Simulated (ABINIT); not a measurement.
**SnSe2 (P-3m1): G0W0 on several meshes in ABINIT**

Wanted: mesh dependence and cost of G0W0 for SnSe2 (P-3m1).

Method: LDA and many-body steps on it, plane waves, in ABINIT 10.8.3.

## Step 1: Starting point

Symmetry: P-3m1, No. 164, trigonal system. The conventional cell has a = 3.811 Å, b = 3.811 Å, c = 6.136 Å, α = 90.00°, β = 90.00°, γ = 120.00°. Nearest to Sn lie 6 Se at 2.68 Å. Se has 3 Sn at 2.68 Å nearest. Farther neighbours and most contacts between anions are not listed.

The cell and positions come from the Crystallography Open Database and are kept as given unless a step says otherwise.

## Step 2: Empty states on the mesh, 3×3×2 mesh, 469 bands

This step: ABINIT 10.8.3; DFT, LDA, plane waves, norm-conserving pseudopotentials.

The sums over transitions need many empty states on a uniform mesh; this step solves for them.

The input, run.abi:

```
acell 3*1.0 Angstrom
rprim 
  3.810999999987 0.000000000003 0.000000000000
  -1.905499999996 3.300422813810 0.000000000000
  0.000000000000 0.000000000000 6.136000000000
ntypat 2
znucl 50 34
natom 3
typat 1 2 2
xred 
  0.000000000000 0.000000000000 0.000000000000
  0.333333333333 0.666666666667 0.249000000000
  0.666666666667 0.333333333333 0.751000000000
pp_dirpath "pseudos"
pseudos "Sn.upf, Se.upf"
ecut 48
ngkpt 3 3 2
nshiftk 1
shiftk 0 0 0
kptopt 1
chksymbreak 0
iscf -2
irdden 1
istwfk *1
nband 469
nbdbuf 42
tolwfr 1e-09
nstep 60
prtvol 0
indata_prefix "in"
outdata_prefix "out"
tmpdata_prefix "tmp"
```

The run is started by

```sh
OMP_NUM_THREADS=1 mpirun -n 6 abinit run.abi > log
```

Numbers of over 12 decimals in the logs are rounded to 6 here.

Output:

```text
.Version 10.8.3 of ABINIT. v10.8.2 released Aug 2026.

 Symmetries : space group P-3 m 1 (#164); Bravais hP (primitive hexag.)
[... echo of the input left out ...]
== DATASET  1 ==================================================================
-   mpi_nproc: 6, omp_nthreads: 1 (-1 if OMP is not activated)

--- !DatasetInfo
iteration_state: {dtset: 1, }
dimensions: {natom: 3, nkpt: 6, mband: 469, nsppol: 1, nspinor: 1, nspden: 1, mpw: 8305, }
cutoff_energies: {ecut:  48.0, pawecutdg:  -1.0, }
[...]
6.44561    6.44871    6.46106    6.46106    6.49536    6.49568    6.49670    6.49671
   6.52278    6.52296    6.54984    6.55106    6.55531    6.56684    6.56782    6.57834
   6.58276    6.58958    6.59365    6.59969    6.62229
 prteigrs : prtvol=0 or 1, do not print more k-points.

== END DATASET(S) ==============================================================
================================================================================

 -outvars: echo values of variables after computation  --------
            nband         469
             nkpt           6
          spgroup         164
 [... the other variables as echoed above ...]

 Calculation completed.
```

Run time: 4.5 min. Hardware: 6 MPI ranks of Arm Neoverse V2, shared host; peak memory 1.1 GiB.

This step gave:

* gap: 0.8757 eV
* k of the valence top: 0, 0, 0
* k of the conduction bottom: 0, 0, 0
* least direct gap: 0.8757 eV
* k points computed: 6
* lowest point of the top converged band, above the valence top: 161.3167 eV

On this mesh the gap is 0.876 eV.

The density comes from a self-consistent run that is not shown.

## Step 3: Screening, 3×3×2 mesh, 112 bands, screening to 93.3 eV

The RPA dielectric matrix is built and inverted for each q.

This step: RPA screening on LDA, plane waves, norm-conserving pseudopotentials.

run.abi: that of step 2 with these lines changed.

```diff
@@ -21,10 +21,11 @@
 chksymbreak 0
-iscf -2
-irdden 1
 istwfk *1
-nband 469
-nbdbuf 42
-tolwfr 1e-09
-nstep 60
-prtvol 0
+occopt 1
+irdwfk 1
+optdriver 3
+nband 112
+ecuteps 3.43
+inclvkb 2
+awtr 1
+symchi 1
 indata_prefix "in"
```

The run is started by

```sh
OMP_NUM_THREADS=1 mpirun -n 8 abinit run.abi > log
```

Output:

```text
.Version 10.8.3 of ABINIT. v10.8.2 released Aug 2026.

 Symmetries : space group P-3 m 1 (#164); Bravais hP (primitive hexag.)
[... echo of the input left out ...]
== DATASET  1 ==================================================================
-   mpi_nproc: 8, omp_nthreads: 1 (-1 if OMP is not activated)

--- !DatasetInfo
iteration_state: {dtset: 1, }
dimensions: {natom: 3, nkpt: 6, mband: 112, nsppol: 1, nspinor: 1, nspden: 1, mpw: 8305, }
cutoff_energies: {ecut:  48.0, pawecutdg:  -1.0, }
electrons: {nelect:   7.00000000E+01, charge:   0.00000000E+00, occopt:   1.00000000E+00, tsmear:   1.00000000E-02, }

 SCREENING: Calculation of the susceptibility and dielectric matrices

 Based on a program developped by R.W. Godby, V. Olevano, G. Onida, and L. Reining.
 Incorporated in ABINIT by V. Olevano, G.-M. Rignanese, and M. Torrent.
.Using double precision arithmetic ; gwpc =  8

[... cell and pseudopotentials left out ...]
--------------------------------------------------------------------------------

 ==== K-mesh for the wavefunctions ====
 Number of points in the irreducible wedge :     6
[... list of points left out ...]
 Together with 12 symmetry operations and time-reversal symmetry
 yields    18 points in the full Brillouin Zone.

 ==== Q-mesh for the screening function ====
 Number of points in the irreducible wedge :     6
[... list of points left out ...]
 Together with 12 symmetry operations and time-reversal symmetry
 yields    18 points in the full Brillouin Zone.

 setmesh: FFT mesh size selected  =    25x   25x   45
          total number of points  =        28125

 vcoul_init : cutoff-mode = AUXILIARY_FUNCTION
 q-points for optical limit:   1
     1)      0.000010    0.000020    0.000030

- screening: taking advantage of time-reversal symmetry
- Maximum band index for partially occupied states nbvw = 35
- Remaining bands to be divided among processors   nbcw = 77
- Number of bands treated by each node ~9

 Number of electrons calculated from density =   70.0000; Expected =   70.0000
 average of density, n =  0.134403
 r_s =    1.2111
 omega_plasma =   35.3638 [eV]

 calculating chi0 at frequencies [eV] :
  1    0.000000E+00    0.000000E+00
  2    0.000000E+00    3.536384E+01

--------------------------------------------------------------------------------
  q-point number  1        q = ( 0.000000, 0.000000, 0.000000) [r.l.u.]
--------------------------------------------------------------------------------
[... chi0 elements left out ...]
 For q-point:  0.000010 0.000020 0.000030
  dielectric constant =  25.7290
  dielectric constant without local fields =  29.2035

  Average fulfillment of the sum rule on Im[epsilon] for q-point    1 :     32.77  [%]
[... wings left out ...]
  q-point number  2        q = ( 0.333333, 0.000000, 0.000000) [r.l.u.]
--------------------------------------------------------------------------------
[... chi0 elements left out ...]
  Average fulfillment of the sum rule on Im[epsilon] for q-point    2 :     35.57  [%]

 [... 4 further q-points ...]
```

Run time: 19 s. Hardware: 8 MPI ranks; peak memory 2 GiB; 2.6 min of CPU time.

Numbers from this step:

```
ε∞ with local fields, on this mesh, along the program's q direction : 25.73
the same without local fields                                       : 29.20
plasma frequency                                                    : 35.36 eV
plane waves in the screening matrix                                 : 147
```

Local fields lower ε∞ by 12 %. On a Γ-centred mesh this coarse the value itself is usually too large, while a short band sum pulls it down.

## Step 4: 3×3×2

The self-energy is evaluated for the states that the input lists, and the levels follow from it, in one-shot runs by the linearised quasiparticle equation.

This step: G0W0 on LDA, plane waves, norm-conserving pseudopotentials.

run.abi: that of step 3 with these lines changed.

```diff
@@ -24,8 +24,17 @@
 irdwfk 1
-optdriver 3
+optdriver 4
 nband 112
+gwcalctyp 0
+ecutsigx 48
+symsigma 1
+nkptgw 2
+kptgw 
+  0.0000000000 0.0000000000 0.0000000000
+  0.0000000000 0.0000000000 0.5000000000
+bdgw 
+  33 37
+  34 37
 ecuteps 3.43
-inclvkb 2
-awtr 1
-symchi 1
+irdscr 1
+ppmodel 1
 indata_prefix "in"
```

Output:

```text
.Version 10.8.3 of ABINIT. v10.8.2 released Aug 2026.

 Symmetries : space group P-3 m 1 (#164); Bravais hP (primitive hexag.)
[... echo of the input left out ...]
== DATASET  1 ==================================================================
-   mpi_nproc: 8, omp_nthreads: 1 (-1 if OMP is not activated)

--- !DatasetInfo
iteration_state: {dtset: 1, }
dimensions: {natom: 3, nkpt: 6, mband: 112, nsppol: 1, nspinor: 1, nspden: 1, mpw: 8305, }
cutoff_energies: {ecut:  48.0, pawecutdg:  -1.0, }
electrons: {nelect:   7.00000000E+01, charge:   0.00000000E+00, occopt:   1.00000000E+00, tsmear:   1.00000000E-02, }

 SIGMA: Calculation of the GW corrections

 Based on a program developped by R.W. Godby, V. Olevano, G. Onida, and L. Reining.
 Incorporated in ABINIT by V. Olevano, G.-M. Rignanese, and M. Torrent.
.Using double precision arithmetic ; gwpc =  8

[... cell and pseudopotentials left out ...]
--------------------------------------------------------------------------------

 ==== K-mesh for the wavefunctions ====
 Number of points in the irreducible wedge :     6
[... list of points left out ...]
 Together with 12 symmetry operations and time-reversal symmetry
 yields    18 points in the full Brillouin Zone.

 ==== Q-mesh for screening function ====
 Number of points in the irreducible wedge :     6
[... list of points left out ...]
 Together with 12 symmetry operations and time-reversal symmetry
 yields    18 points in the full Brillouin Zone.

 vcoul_init : cutoff-mode = AUXILIARY_FUNCTION
 q-points for optical limit:   1
     1)      0.000010    0.000020    0.000030
 setmesh: FFT mesh size selected  =    40x   40x   75
          total number of points  =       120000

 Number of electrons calculated from density =   70.0000; Expected =   70.0000
 average of density, n =  0.134403
 r_s =    1.2111
 omega_plasma =   35.3638 [eV]

 === KS Band Gaps ===
  >>>> For spin  1
   Minimum direct gap =   0.8757 [eV], located at k-point      :   0.0000  0.0000  0.0000
   Fundamental gap    =   0.8757 [eV], Top of valence bands at :   0.0000  0.0000  0.0000
                                       Bottom of conduction at :   0.0000  0.0000  0.0000
 SIGMA fundamental parameters:
 PLASMON POLE MODEL  1
 number of plane-waves for SigmaX                 8305
 number of plane-waves for SigmaC and W            147
 number of plane-waves for wavefunctions          8305
 number of bands                                   112
 number of independent spin polarizations            1
 number of spinorial components                      1
 number of k-points in IBZ                           6
 number of q-points in IBZ                           6
 number of symmetry operations                      12
 number of k-points in BZ                           18
 number of q-points in BZ                           18
 number of frequencies for dSigma/dE                 9
 frequency step for dSigma/dE [eV]                0.25
 number of omega for Sigma on real axis              0
 max omega for Sigma on real axis  [eV]           0.00
 zcut for avoiding poles [eV]                     0.10

 EPSILON^-1 parameters (SCR file):
 dimension of the eps^-1 matrix on file            147
 dimension of the eps^-1 matrix used               147
 number of plane-waves for wavefunctions          8305
 number of bands                                   112
 number of q-points in IBZ                           6
 number of frequencies                               2
 number of real frequencies                          1
 number of imag frequencies                          1

 matrix elements of self-energy operator (all in [eV])

 Perturbative Calculation

--- !SelfEnergy_ee
iteration_state: {dtset: 1, }
kpoint     : [   0.000,    0.000,    0.000, ]
spin       : 1
KS_gap     :    0.876
QP_gap     :    1.521
Delta_QP_KS:    0.646
data: !SigmaeeData |
     Band     E0 <VxcDFT>   SigX SigC(E0)      Z dSigC/dE  Sig(E)    E-E0       E
       33   4.911 -15.017 -16.824   2.193   0.787  -0.270 -14.713   0.304   5.214
       34   4.911 -15.017 -16.824   2.193   0.787  -0.270 -14.713   0.304   5.214
       35   5.285 -15.102 -16.723   2.075   0.790  -0.266 -14.744   0.359   5.643
       36   6.161 -14.414 -10.110  -3.059   0.807  -0.239 -13.410   1.004   7.165
       37   8.096 -12.037  -7.116  -3.984   0.811  -0.233 -11.276   0.761   8.856

--- !SelfEnergy_ee
iteration_state: {dtset: 1, }
kpoint     : [   0.000,    0.000,    0.500, ]
spin       : 1
KS_gap     :    2.538
QP_gap     :    3.329
Delta_QP_KS:    0.792
data: !SigmaeeData |
     Band     E0 <VxcDFT>   SigX SigC(E0)      Z dSigC/dE  Sig(E)    E-E0       E
       34   5.067 -15.174 -16.929   2.161   0.788  -0.269 -14.854   0.320   5.387
       35   5.067 -15.174 -16.929   2.161   0.788  -0.269 -14.854   0.320   5.387
       36   7.605 -15.178 -10.540  -3.248   0.800  -0.250 -14.066   1.112   8.717
       37   8.046 -12.336  -7.409  -3.964   0.813  -0.231 -11.554   0.782   8.828

== END DATASET(S) ==============================================================
================================================================================

 -outvars: echo values of variables after computation  --------
           etotal      0.0000000000E+00
            nband         112
             nkpt           6
          spgroup         164
 [... the other variables as echoed above ...]

 Calculation completed.
```

Elapsed: 4.3 s, on 8 MPI ranks; peak memory 1.5 GiB.

This step gave:

- G0W0 gap on the points computed: 1.522 eV
- starting gap on the mesh: 0.8757 eV
- k of the valence top: 0, 0, 0
- k of the conduction bottom: 0, 0, 0
- Z at the valence top: 0.79
- Z at the conduction bottom: 0.807
- least direct G0W0 gap on the computed points: 1.522 eV

The gap on the mesh goes from 0.88 eV to 1.52 eV, a correction of +0.65 eV.

## Step 5: Empty states on the mesh, 3×3×4 mesh, 122 bands

This step: DFT, LDA, plane waves, norm-conserving pseudopotentials.

run.abi: that of step 4 with these lines changed.

```diff
@@ -16,3 +16,3 @@
 ecut 48
-ngkpt 3 3 2
+ngkpt 3 3 4
 nshiftk 1
@@ -21,20 +21,10 @@
 chksymbreak 0
+iscf -2
+irdden 1
 istwfk *1
-occopt 1
-irdwfk 1
-optdriver 4
-nband 112
-gwcalctyp 0
-ecutsigx 48
-symsigma 1
-nkptgw 2
-kptgw 
-  0.0000000000 0.0000000000 0.0000000000
-  0.0000000000 0.0000000000 0.5000000000
-bdgw 
-  33 37
-  34 37
-ecuteps 3.43
-irdscr 1
-ppmodel 1
+nband 122
+nbdbuf 10
+tolwfr 1e-09
+nstep 60
+prtvol 0
 indata_prefix "in"
```

Output:

```text
.Version 10.8.3 of ABINIT. v10.8.2 released Aug 2026.

 Symmetries : space group P-3 m 1 (#164); Bravais hP (primitive hexag.)
[... echo of the input left out ...]
== DATASET  1 ==================================================================
-   mpi_nproc: 8, omp_nthreads: 1 (-1 if OMP is not activated)
-    --> not optimal distribution: autoparal keyword recommended in input file <--

--- !DatasetInfo
iteration_state: {dtset: 1, }
dimensions: {natom: 3, nkpt: 10, mband: 122, nsppol: 1, nspinor: 1, nspden: 1, mpw: 8310, }
cutoff_energies: {ecut:  48.0, pawecutdg:  -1.0, }
[...]
1.90664    1.90664    1.93495    1.95264    1.95264    1.95983    1.96104    1.96104
   2.06110    2.06110    2.06191    2.07741    2.07741    2.11879    2.15073    2.15125
   2.15380    2.16319
 prteigrs : prtvol=0 or 1, do not print more k-points.

== END DATASET(S) ==============================================================
================================================================================

 -outvars: echo values of variables after computation  --------
            nband         122
             nkpt          10
          spgroup         164
 [... the other variables as echoed above ...]

 Calculation completed.
```

Wall time 52 s (8 MPI ranks); peak memory 0.78 GiB.

Numbers from this step:

- gap: 0.8757 eV
- k of the valence top: 0, 0, 0
- k of the conduction bottom: 0, 0, 0
- least direct gap: 0.8757 eV
- k points computed: 10
- lowest point of the top converged band, above the valence top: 48.08 eV

On this mesh the gap is 0.876 eV.

## Step 6: Screening, 3×3×4 mesh, 112 bands, screening to 93.3 eV

This step: RPA screening on LDA, plane waves, norm-conserving pseudopotentials.

run.abi: that of step 5 with these lines changed.

```diff
@@ -21,10 +21,11 @@
 chksymbreak 0
-iscf -2
-irdden 1
 istwfk *1
-nband 122
-nbdbuf 10
-tolwfr 1e-09
-nstep 60
-prtvol 0
+occopt 1
+irdwfk 1
+optdriver 3
+nband 112
+ecuteps 3.43
+inclvkb 2
+awtr 1
+symchi 1
 indata_prefix "in"
```

Output:

```text
.Version 10.8.3 of ABINIT. v10.8.2 released Aug 2026.

 Symmetries : space group P-3 m 1 (#164); Bravais hP (primitive hexag.)
[... echo of the input left out ...]
== DATASET  1 ==================================================================
-   mpi_nproc: 8, omp_nthreads: 1 (-1 if OMP is not activated)

--- !DatasetInfo
iteration_state: {dtset: 1, }
dimensions: {natom: 3, nkpt: 10, mband: 112, nsppol: 1, nspinor: 1, nspden: 1, mpw: 8310, }
cutoff_energies: {ecut:  48.0, pawecutdg:  -1.0, }
electrons: {nelect:   7.00000000E+01, charge:   0.00000000E+00, occopt:   1.00000000E+00, tsmear:   1.00000000E-02, }

 SCREENING: Calculation of the susceptibility and dielectric matrices

 Based on a program developped by R.W. Godby, V. Olevano, G. Onida, and L. Reining.
 Incorporated in ABINIT by V. Olevano, G.-M. Rignanese, and M. Torrent.
.Using double precision arithmetic ; gwpc =  8

[... cell and pseudopotentials left out ...]
--------------------------------------------------------------------------------

 ==== K-mesh for the wavefunctions ====
 Number of points in the irreducible wedge :    10
[... list of points left out ...]
 Together with 12 symmetry operations and time-reversal symmetry
 yields    36 points in the full Brillouin Zone.

 ==== Q-mesh for the screening function ====
 Number of points in the irreducible wedge :    10
[... list of points left out ...]
 Together with 12 symmetry operations and time-reversal symmetry
 yields    36 points in the full Brillouin Zone.

 setmesh: FFT mesh size selected  =    25x   25x   45
          total number of points  =        28125

 vcoul_init : cutoff-mode = AUXILIARY_FUNCTION
 q-points for optical limit:   1
     1)      0.000010    0.000020    0.000030

- screening: taking advantage of time-reversal symmetry
- Maximum band index for partially occupied states nbvw = 35
- Remaining bands to be divided among processors   nbcw = 77
- Number of bands treated by each node ~9

 Number of electrons calculated from density =   70.0000; Expected =   70.0000
 average of density, n =  0.134403
 r_s =    1.2111
 omega_plasma =   35.3638 [eV]

 calculating chi0 at frequencies [eV] :
  1    0.000000E+00    0.000000E+00
  2    0.000000E+00    3.536384E+01

--------------------------------------------------------------------------------
  q-point number  1        q = ( 0.000000, 0.000000, 0.000000) [r.l.u.]
--------------------------------------------------------------------------------
[... chi0 elements left out ...]
 For q-point:  0.000010 0.000020 0.000030
  dielectric constant =  22.3813
  dielectric constant without local fields =  25.2325

  Average fulfillment of the sum rule on Im[epsilon] for q-point    1 :     32.79  [%]
[... wings left out ...]
  q-point number  2        q = ( 0.333333, 0.000000, 0.000000) [r.l.u.]
--------------------------------------------------------------------------------
[... chi0 elements left out ...]
  Average fulfillment of the sum rule on Im[epsilon] for q-point    2 :     35.59  [%]

 [... 8 further q-points ...]
```

Run time: 46 s. Hardware: 8 MPI ranks; peak memory 2.8 GiB.

This step gave:

```
ε∞ with local fields, on this mesh, along the program's q direction : 22.38
the same without local fields                                       : 25.23
plasma frequency                                                    : 35.36 eV
plane waves in the screening matrix                                 : 147
```

[end of part 1 of 2]

[Paths, hosts, dates, memory and timing lines, banners, echoed tables and standing remarks are left out of the program output.]

[Logs are printed without paths, hosts, clocks, repeated set-up lines and the standing remarks that a program may print on its own settings, such as how far it seeks lower states.]

[Runs of the session that timed out or met a known fault of the program may be left out.]

[Hosts, paths, dates, database ids (printed as entryN), source tags and the programs' standing remarks are cut or masked in the printed files.]

[G0W0 gaps are taken among the corrected bands and points alone; a level outside them can change the order at an edge.]

[Where the unnamed code stands beside ABINIT at settings called matched, ABINIT's density can come from a denser mesh and the files from another edition; pairs whose starting gaps differed by over 0.03 eV were left out, so agreement reads better than it is.]
